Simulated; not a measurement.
# NMR shift of metallic ZrCu5 from a Zeeman field

Wanted: spin susceptibility and spin part of the Knight shift of ZrCu5, from the response to a Zeeman field.

Program: an electronic-structure code. Level of theory: DFT, PBE, plane-wave PAW, default files (PAW set soft_2), collinear spin, scalar-relativistic. Results are calculated unless marked as measured.

The database entry behind the starting cell has ideal inner coordinates that were not refined, so it need not match the best structure at ambient conditions.

## 1. Starting point

The structure is cubic, space group F-43m (No. 216). The conventional cell has a = 6.870 Å, b = 6.870 Å, c = 6.870 Å, α = 90.00°, β = 90.00°, γ = 90.00°. Zr has 16 Cu at 2.85 to 2.97 Å nearest. Nearest to Cu lie 9 Cu at 2.43 to 2.85 Å and 3 Zr at 2.85 Å. Nearest to Cu lie 12 Cu at 2.85 Å and 4 Zr at 2.97 Å. Farther neighbours are not listed.

As a file:

```cif
data_structure
_symmetry_space_group_name_H-M 'P 1'
_symmetry_Int_Tables_number 1
_cell_length_a 4.8578
_cell_length_b 4.8578
_cell_length_c 4.8578
_cell_angle_alpha 60.000
_cell_angle_beta 60.000
_cell_angle_gamma 60.000
_cell_volume 81.06
loop_
_atom_site_label
_atom_site_type_symbol
_atom_site_fract_x
_atom_site_fract_y
_atom_site_fract_z
_atom_site_occupancy
Zr1 Zr 0.00000 0.00000 0.00000 1
Cu2 Cu 0.87500 0.37500 0.37500 1
Cu3 Cu 0.37500 0.37500 0.37500 1
Cu4 Cu 0.37500 0.37500 0.87500 1
Cu5 Cu 0.37500 0.87500 0.37500 1
Cu6 Cu 0.75000 0.75000 0.75000 1
```

The cell is an entry of the Crystallography Open Database; it need not be the form that is stable at ambient conditions.

## 2. Applying a field to the spins

A field acting on the spins alone polarises the electrons at the Fermi level, and through exchange the cores. The spin density that this leaves at a nucleus gives the contact field (2μ₀/3) μB ρ_s, and its ratio to B is the isotropic contact shift K; the spin-dipolar anisotropy is not included. The field, 300 T, is far above laboratory fields so that the moment stands clear of numerical noise; it splits the spins by 35 meV, against a smearing of 100 meV. The net moment comes from states near the Fermi level, so the mesh must be dense.

The input, input.yaml:

```yaml
crystal:
  lattice:
    - [0.0, 3.435, 3.435]
    - [3.435, 0.0, 3.435]
    - [3.435, 3.435, 0.0]
  atoms:
    - { symbol: Zr, position: [0.0, 0.0, 0.0] }
    - { symbol: Cu, position: [0.875, 0.375, 0.375] }
    - { symbol: Cu, position: [0.375, 0.375, 0.375] }
    - { symbol: Cu, position: [0.375, 0.375, 0.875] }
    - { symbol: Cu, position: [0.375, 0.875, 0.375] }
    - { symbol: Cu, position: [0.75, 0.75, 0.75] }
kpoints:
  mp_grid: { grid: [9, 9, 9] }
scf:
  lower_state_search: "off"
  occupations: { method: fermi_dirac, width: 0.1 }
  convergence: { dr2_threshold: 1.0e-10 }
hamiltonian:
  xc: pbe
output:
  efg:
    contact_densities: true
    quadrupole_moments_barn: { Zr: -0.176, Cu: -0.22 }
  forces: false
  dos: { de: 0.02 }
  write_density: true
  write_potential: true
  elf: true
  volumetric_format: npy
magnetization:
  spin_polarized: true
  magnetic_field: 300
```

Started as:

```bash
> dft run input.yaml --threads 4 --pin off --max-ram 8192MiB --backend cpu --events-out ev --progress --plain --runs-dir out
```

Numbers of over 12 decimals in the logs are rounded to 6 here.

Output:

```text
[a pick of lines, long numbers rounded; other set-up, energy and force rows are left out]
Functional definition: PBE
Basis set: ecut = 420 eV, 1591 PW (Γ)
Symmetry: 24 space group operations
k-points: 35 of 729 (time reversal used)
SCF iter   1: F=—  HF=-37325.575864 eV  |F-HF|=—  |Δ(HF+E_count)|=         —  Δρ=2.38e-1 (↑2.31e-1 ↓2.38e-1)  dr2=1.57e2  dr2_m=1.22e-2  M=0.194 μB ∫|m|=0.194 μB  β_m=1.00  ethr=3.10e-3  ⟨swp⟩=5.1  Hψ=13465  notcnv=0  defer=59
preconditioner: auto → Kerker (q_TF=auto, 2.858 Å⁻¹)  [metal: Δε(μ)=0.004 eV  Ē_g=8.912 eV  σ=0.100 eV  W_gap=0.01  n_scr=26 (ndim 8)  ℏωp=33.3 eV  f_vac=0.000  D(μ)=11.19/eV (n_scr^D=168)]
SCF iter   2: F=—  HF=-37314.387514 eV  |F-HF|=—  |Δ(HF+E_count)|=    1.12e1  Δρ=5.81e-2 (↑5.24e-2 ↓5.81e-2)  dr2=3.69e0  dr2_m=9.07e-3  M=0.059 μB ∫|m|=0.059 μB  β_m=0.30  ethr=3.10e-3  ⟨swp⟩=3.0  Hψ=12354  notcnv=0  defer=106
SCF iter   3: F=—  HF=-37311.286886 eV  |F-HF|=—  |Δ(HF+E_count)|=    3.10e0  Δρ=3.02e-2 (↑3.02e-2 ↓2.69e-2)  dr2=2.71e0  dr2_m=2.87e-3  M=0.081 μB ∫|m|=0.081 μB  β_m=0.30  ethr=3.10e-3  ⟨swp⟩=2.9  Hψ=9557  notcnv=0  defer=180
SCF iter   4: F=—  HF=-37306.436395 eV  |F-HF|=—  |Δ(HF+E_count)|=    4.85e0  Δρ=8.65e-2 (↑4.82e-2 ↓8.65e-2)  dr2=4.92e0  dr2_m=2.81e0  M=4.834 μB ∫|m|=4.834 μB  ethr=2.54e-3  ⟨swp⟩=2.1  Hψ=5817  notcnv=0  defer=160
SCF iter   5: F=—  HF=-37309.831736 eV  |F-HF|=—  |Δ(HF+E_count)|=         —  Δρ=6.16e-2 (↑6.16e-2 ↓4.58e-2)  dr2=5.48e-1  dr2_m=2.06e0  M=1.052 μB ∫|m|=1.069 μB  β_m=0.30  ethr=2.54e-3  ⟨swp⟩=2.0  Hψ=4935  notcnv=0  defer=160
SCF iter   6: F=—  HF=-37310.065042 eV  |F-HF|=—  |Δ(HF+E_count)|=   2.33e-1  Δρ=4.39e-2 (↑3.76e-2 ↓4.39e-2)  dr2=1.12e-1  dr2_m=1.19e0  M=0.827 μB ∫|m|=0.847 μB  β_m=0.30  ethr=5.12e-4  ⟨swp⟩=2.1  Hψ=6379  notcnv=0  defer=146
SCF iter   7: F=—  HF=-37310.249227 eV  |F-HF|=—  |Δ(HF+E_count)|=   1.84e-1  Δρ=3.18e-2 (↑2.85e-2 ↓3.18e-2)  dr2=6.60e-2  dr2_m=6.48e-1  M=0.681 μB ∫|m|=0.701 μB  β_m=0.30  ethr=1.04e-4  ⟨swp⟩=2.0  Hψ=7375  notcnv=0  defer=163
SCF iter   8: F=—  HF=-37310.418505 eV  |F-HF|=—  |Δ(HF+E_count)|=   1.69e-1  Δρ=2.60e-2 (↑1.90e-2 ↓2.60e-2)  dr2=4.07e-2  dr2_m=3.70e-1  M=0.546 μB ∫|m|=0.566 μB  β_m=0.30  ethr=6.17e-5  ⟨swp⟩=2.4  Hψ=8654  notcnv=0  defer=163
SCF iter   9: F=—  HF=-37310.474930 eV  |F-HF|=—  |Δ(HF+E_count)|=   5.64e-2  Δρ=1.94e-2 (↑1.41e-2 ↓1.94e-2)  dr2=2.61e-2  dr2_m=2.05e-1  M=0.451 μB ∫|m|=0.470 μB  β_m=0.30  ethr=3.80e-5  ⟨swp⟩=1.3  Hψ=5609  notcnv=0  defer=157
SCF iter  10: F=—  HF=-37310.503259 eV  |F-HF|=—  |Δ(HF+E_count)|=   2.83e-2  Δρ=1.36e-2 (↑1.13e-2 ↓1.36e-2)  dr2=6.28e-3  dr2_m=1.14e-1  M=0.376 μB ∫|m|=0.393 μB  β_m=0.65  ethr=2.44e-5  ⟨swp⟩=1.1  Hψ=4408  notcnv=0  defer=157
[...]
SCF iter  13: F=—  HF=-37310.552636 eV  |F-HF|=—  |Δ(HF+E_count)|=         —  Δρ=1.17e-3 (↑5.23e-4 ↓1.17e-3)  dr2=1.05e-3  dr2_m=2.44e-4  M=0.055 μB ∫|m|=0.055 μB  β_m=0.75  ethr=2.08e-6  ⟨swp⟩=5.0  Hψ=10361  notcnv=0  defer=122
SCF iter  14: F=—  HF=-37310.553204 eV  |F-HF|=—  |Δ(HF+E_count)|=   5.68e-4  Δρ=1.26e-3 (↑1.26e-3 ↓1.11e-3)  dr2=2.71e-3  dr2_m=3.21e-5  M=0.064 μB ∫|m|=0.064 μB  β_m=0.42  ethr=9.82e-7  ⟨swp⟩=2.0  Hψ=8740  notcnv=0  defer=128  recentre
SCF iter  15: F=—  HF=-37310.552647 eV  |F-HF|=—  |Δ(HF+E_count)|=   5.56e-4  Δρ=6.60e-4 (↑3.79e-4 ↓6.60e-4)  dr2=4.12e-4  dr2_m=7.58e-5  M=0.061 μB ∫|m|=0.061 μB  β_m=0.53  ethr=9.82e-7  ⟨swp⟩=2.0  Hψ=7876  notcnv=0  defer=128
SCF iter  16: F=—  HF=-37310.552645 eV  |F-HF|=—  |Δ(HF+E_count)|=   2.57e-6  Δρ=2.31e-4 (↑1.69e-4 ↓2.31e-4)  dr2=7.52e-5  dr2_m=3.34e-6  M=0.069 μB ∫|m|=0.069 μB  β_m=0.40  ethr=3.85e-7  ⟨swp⟩=2.0  Hψ=6356  notcnv=0  defer=128
SCF iter  17: F=—  HF=-37310.552619 eV  |F-HF|=—  |Δ(HF+E_count)|=   2.52e-5  Δρ=7.21e-5 (↑5.28e-5 ↓7.21e-5)  dr2=3.33e-6  dr2_m=1.52e-6  M=0.071 μB ∫|m|=0.071 μB  β_m=0.70  ethr=7.03e-8  ⟨swp⟩=2.0  Hψ=6132  notcnv=0  defer=128
SCF iter  18: F=—  HF=-37310.552669 eV  |F-HF|=—  |Δ(HF+E_count)|=   5.01e-5  Δρ=1.32e-5 (↑1.32e-5 ↓1.02e-5)  dr2=1.21e-7  dr2_m=7.67e-8  M=0.072 μB ∫|m|=0.072 μB  β_m=0.77  ethr=3.11e-9  ⟨swp⟩=2.0  Hψ=6627  notcnv=0  defer=128
SCF iter  19: F=—  HF=-37310.552670 eV  |F-HF|=—  |Δ(HF+E_count)|=   2.26e-7  Δρ=1.27e-5 (↑1.27e-5 ↓7.02e-6)  dr2=1.80e-7  dr2_m=1.63e-8  M=0.073 μB ∫|m|=0.073 μB  β_m=0.89  ethr=1.14e-10  ⟨swp⟩=2.0  Hψ=6588  notcnv=0  defer=128
SCF iter  20: F=—  HF=-37310.552670 eV  |F-HF|=—  |Δ(HF+E_count)|=   2.80e-8  Δρ=2.94e-6 (↑1.83e-6 ↓2.94e-6)  dr2=8.53e-9  dr2_m=1.40e-9  M=0.073 μB ∫|m|=0.073 μB  β_m=0.85  ethr=1.14e-10  ⟨swp⟩=2.3  Hψ=6543  notcnv=0  defer=128
SCF iter  21: F=—  HF=-37310.552670 eV  |F-HF|=—  |Δ(HF+E_count)|=   1.99e-9  Δρ=6.41e-7 (↑3.89e-7 ↓6.41e-7)  dr2=4.56e-10  dr2_m=4.28e-11  M=0.073 μB ∫|m|=0.073 μB  β_m=0.93  ethr=7.98e-12  ⟨swp⟩=2.0  Hψ=6571  notcnv=0  defer=128
SCF iter  22: F=-37310.552670 eV  HF=-37310.552670 eV  |F-HF|=2.91e-11  |Δ(HF+E_count)|=  3.64e-11  Δρ=4.06e-8 (↑4.06e-8 ↓3.90e-8)  dr2=7.87e-12  dr2_m=1.89e-13  M=0.073 μB ∫|m|=0.073 μB  ethr=1.00e-12  ⟨swp⟩=5.7  Hψ=13430  notcnv=0
SCF converged after 22 iterations
Magnetization: 0.0728 μB (53.5364 up, 53.4636 down)
Absolute magnetization: 0.0729 μB (∫|ρ↑−ρ↓|, with the PAW one-centre terms)
Per-site moments (μB) at R_I (Å): [(0.015661, 1.174863), (0.00611684, 1.001926), (0.00611684, 1.001926), (0.00611684, 1.001926), (0.00611684, 1.001926), (0.00508164, 1.174863)]
Free energy (F): -37310.552670 eV
Fermi energy:    16.451302 eV
--- PAW observables at the nuclei: V_zz in 10²¹ V/m², potentials from the cell's mean, atoms counted from 1 ---
  atom   1  Zr V_zz =    +0.000000   η = 0.0000   by run symmetry: forbidden   C_q = -0.0000 MHz
            electrostatic potential = -5928.542800 V   contact ρ = 490528.327672 e/Å³   contact ρ_s (e/Å³): all electrons +0.133437, valence +0.147286
  atom   2  Cu V_zz =    -4.953557   η = 0.0000   by run symmetry: allowed   C_q = +26.3508 MHz
            electrostatic potential = -3761.742526 V   contact ρ = 147569.642045 e/Å³   contact ρ_s (e/Å³): all electrons +0.042539, valence +0.053956
  atom   3  Cu V_zz =    -4.953557   η = 0.0000   by run symmetry: allowed   C_q = +26.3508 MHz
            electrostatic potential = -3761.742526 V   contact ρ = 147569.642045 e/Å³   contact ρ_s (e/Å³): all electrons +0.042539, valence +0.053956
  atom   4  Cu V_zz =    -4.953557   η = 0.0000   by run symmetry: allowed   C_q = +26.3508 MHz
            electrostatic potential = -3761.742526 V   contact ρ = 147569.642045 e/Å³   contact ρ_s (e/Å³): all electrons +0.042539, valence +0.053956
  atom   5  Cu V_zz =    -4.953557   η = 0.0000   by run symmetry: allowed   C_q = +26.3508 MHz
            electrostatic potential = -3761.742526 V   contact ρ = 147569.642045 e/Å³   contact ρ_s (e/Å³): all electrons +0.042539, valence +0.053956
  atom   6  Cu V_zz =    +0.000000   η = 0.0000   by run symmetry: forbidden   C_q = -0.0000 MHz
            electrostatic potential = -3761.786827 V   contact ρ = 147558.576823 e/Å³   contact ρ_s (e/Å³): all electrons +0.004837, valence +0.007031
--- Band table (eV; the first three rows and the last of 70) ---
  k-point 0 ↑: bands = ["-96.5432", "-96.5246", "-96.5246", "-96.5246", "-96.2941", "-53.9732", "-53.9380", "-53.9380", "-53.9380", "-53.9262", "-53.9262", "-53.8722", "-53.8722", "-53.8722", "-53.8160", "-53.8160", "-53.8160", "-53.6563", "-53.6563", "-53.6563", "-32.9291", "-10.9576", "-10.9576", "-10.9576", "7.5509", "11.1059", "11.6216", "11.6216", "11.6216", "12.3114", "12.3114", "12.3114", "12.4297", "12.4297", [...]
  k-point 1 ↑: bands = ["-96.5428", "-96.5250", "-96.5246", "-96.5246", "-96.2941", "-53.9702", "-53.9370", "-53.9367", "-53.9367", "-53.9255", "-53.9255", "-53.8737", "-53.8737", "-53.8722", "-53.8200", "-53.8165", "-53.8165", "-53.6563", "-53.6563", "-53.6563", "-32.9290", "-10.9594", "-10.9578", "-10.9578", "7.6832", "11.1376", "11.6305", "11.6399", "11.6399", "12.2481", "12.3328", "12.3328", "12.4511", "12.4511", [...]
  k-point 2 ↑: bands = ["-96.5416", "-96.5262", "-96.5246", "-96.5246", "-96.2941", "-53.9628", "-53.9342", "-53.9342", "-53.9329", "-53.9224", "-53.9224", "-53.8780", "-53.8780", "-53.8722", "-53.8316", "-53.8179", "-53.8179", "-53.6564", "-53.6563", "-53.6563", "-32.9288", "-10.9639", "-10.9581", "-10.9581", "8.0690", "11.1673", "11.6749", "11.6911", "11.6911", "12.0939", "12.3922", "12.3922", "12.5171", "12.5171", [...]
  k-point 34 ↓: bands = ["-96.4950", "-96.4925", "-96.4845", "-96.4845", "-96.2579", "-53.8908", "-53.8880", "-53.8858", "-53.8781", "-53.8659", "-53.8639", "-53.8556", "-53.8494", "-53.8421", "-53.8324", "-53.7872", "-53.7852", "-53.6202", "-53.6200", "-53.6200", "-32.8832", "-10.9209", "-10.9185", "-10.9149", "10.3154", "10.8730", "11.2840", "11.9149", "12.2739", "12.3460", "12.4364", "12.4951", "12.5799", "12.6310 [...]
```

It took 28 s on 4 threads of Arm Neoverse V1, shared host; peak memory 0.62 GiB.

The moment is 0.0728 μB a cell, a spin susceptibility of 22.6 × 10⁻⁶ emu per mole of atoms. With 7.769 T for 1 e/Å³:

```csv
site,nucleus,contact shift (ppm),from valence states,rest (mostly cores)
Zr,91Zr,3460,3810,-359
Cu(1),63Cu,1100,1400,-296
Cu(2),63Cu,125,182,-57
```

The split depends on the files: semicore shells that they treat as valence count in the first part.

Spin density in the ac plane of a cell with a along [110], b along [-110] and c along [001] of the cube at fractional y = 0.000, with atoms of Zr and Cu within 0.2 Å of it.

Ten even steps from '0' (0.03 × 1e-2 e/Å³) to '9' (1.19 × 1e-2 e/Å³), each cell a mean:
```
221000000001222210000000122
111000000001111100000000011
100000000000011000000000001
000000000000000000000000000
000000000000000000000000000
000110000110000011000001000
003950000593000179200029610
003830000482000166100017610
000100000010000010000000100
000000000000000000000000000
000000000000000000000000000
000000000000000000000000000
000000000000000000000000000
000000110000000000002000000
000000110000000000002000000
000000000000000000000000000
110000000000111100000000011
211000000001222100000000112
121000000001212210000000122
```
Columns run along a (9.7 Å), rows up along c (6.9 Å), edges of the conventional cell, whose origin can differ from the input's. Atoms in or near the plane, at fractional coordinates: Zr at (0.50, 0.00), Zr at (0.00, 0.00), Cu at (0.88, 0.62), Cu at (0.37, 0.62), Cu at (0.62, 0.63), Cu at (0.13, 0.63), Cu at (0.75, 0.25), Cu at (0.25, 0.25).

## 3. Is the response linear?

The shift is a ratio that holds only while the moment grows in step with the field, so the field is doubled.

Changes to input.yaml since step 2:

```diff
@@ -25,9 +25,4 @@
   forces: false
-  dos: { de: 0.02 }
-  write_density: true
-  write_potential: true
-  elf: true
-  volumetric_format: npy
 magnetization:
   spin_polarized: true
-  magnetic_field: 300
+  magnetic_field: 600
```

Output:

```text
[a pick of lines, long numbers rounded; other set-up, energy and force rows are left out]
[...]
Basis set: ecut = 420 eV, 1591 PW (Γ)
[... 1 set-up line as in the run before ...]
k-points: 35 of 729 (time reversal used)
[...]
SCF converged after 20 iterations
Magnetization: 0.1453 μB (53.5726 up, 53.4274 down)
Absolute magnetization: 0.1454 μB (∫|ρ↑−ρ↓|, with the PAW one-centre terms)
Per-site moments (μB) at R_I (Å): [(0.031231, 1.174863), (0.012211, 1.001926), (0.012211, 1.001926), (0.012211, 1.001926), (0.012211, 1.001926), (0.010133, 1.174863)]
Free energy (F): -37310.554565 eV
Fermi energy:    16.450968 eV
[...]
atom   1  Zr V_zz =    +0.000000   η = 0.0000   by run symmetry: forbidden   C_q = -0.0000 MHz
[...]
atom   2  Cu V_zz =    -4.941485   η = 0.0000   by run symmetry: allowed   C_q = +26.2866 MHz
[...]
atom   3  Cu V_zz =    -4.941485   η = 0.0000   by run symmetry: allowed   C_q = +26.2866 MHz
[...]
atom   4  Cu V_zz =    -4.941485   η = 0.0000   by run symmetry: allowed   C_q = +26.2866 MHz
[...]
atom   5  Cu V_zz =    -4.941485   η = 0.0000   by run symmetry: allowed   C_q = +26.2866 MHz
[...]
atom   6  Cu V_zz =    -0.000000   η = 0.0000   by run symmetry: forbidden   C_q = +0.0000 MHz
[...]
```

The job ended after 22 s (4 threads; peak memory 0.58 GiB; 87 s of CPU time).

The moment goes from 0.0728 to 0.145 μB, a factor of 1.99, and the shift of Zr from 3460 to 3430 ppm. The response is linear on all sites, to 3 % of the larger of shift and valence part or 3 ppm; the largest move is -25 ppm, on Zr.

## 4. Other settings

Each row names what differs in the settings from the first run, the PAW files staying the same unless named (PBE, default files (PAW set soft_2), mesh 9×9×9, fermi dirac smearing of 0.1 eV, cutoff 420 eV, 300 T). Shifts in ppm; times on 4 threads of Arm Neoverse V1, shared host.

```csv
run,time,χ_s (10⁻⁶ emu/mol),Zr,Cu(1),Cu(2)
first run,28 s,22.6,3460,1100,125
fermi dirac 0.2 eV,24 s,19.1,2500,873,28
"JTH files, cutoff 1350 eV",73 s,22.6,3480,1130,160
mesh 6×6×6,11 s,17.4,2390,1180,250
```

## 5. What came out

| Property | Result |
| --- | --- |
| 91Zr contact shift | 3460 ppm |
| 63Cu contact shift, Cu(1) | 1100 ppm |
| 63Cu contact shift, Cu(2) | 125 ppm |
| spin susceptibility | 22.6 × 10⁻⁶ emu per mole of atoms |

What this shows: The spin part of the Knight shift is 3460 ppm on Zr, 1100 ppm on Cu(1) and 125 ppm on Cu(2) in the first run. For its size, with shifts under 60 ppm counted as 60, Cu(2) moves most with the settings. Widening the smearing to 0.2 eV changes the shift of Cu(2) by -78 %. No row of the table has a finer mesh on this cell, so the value may still hold a sampling error; the coarser mesh 6×6×6 differs by +100 % on Cu(2). Other files change the shift of Cu(2) by +27 % (JTH files, with their own cutoff). Over the rows of this table on the first cell the shift spans 2390 to 3480 ppm on Zr, 873 to 1180 ppm on Cu(1) and 28 to 250 ppm on Cu(2). 1 further run of this session (failed, refused or on trial settings) is not shown. The orbital shift is left out; on d- and f-block metals such as Zr and Cu it can be large.

[Logs are printed without paths, hosts, clocks, repeated set-up lines and the standing remarks that a program may print on its own settings, such as how far it seeks lower states.]

[Hosts, paths, dates, database ids (printed as entryN), source tags and the programs' standing remarks are cut or masked in the printed files.]
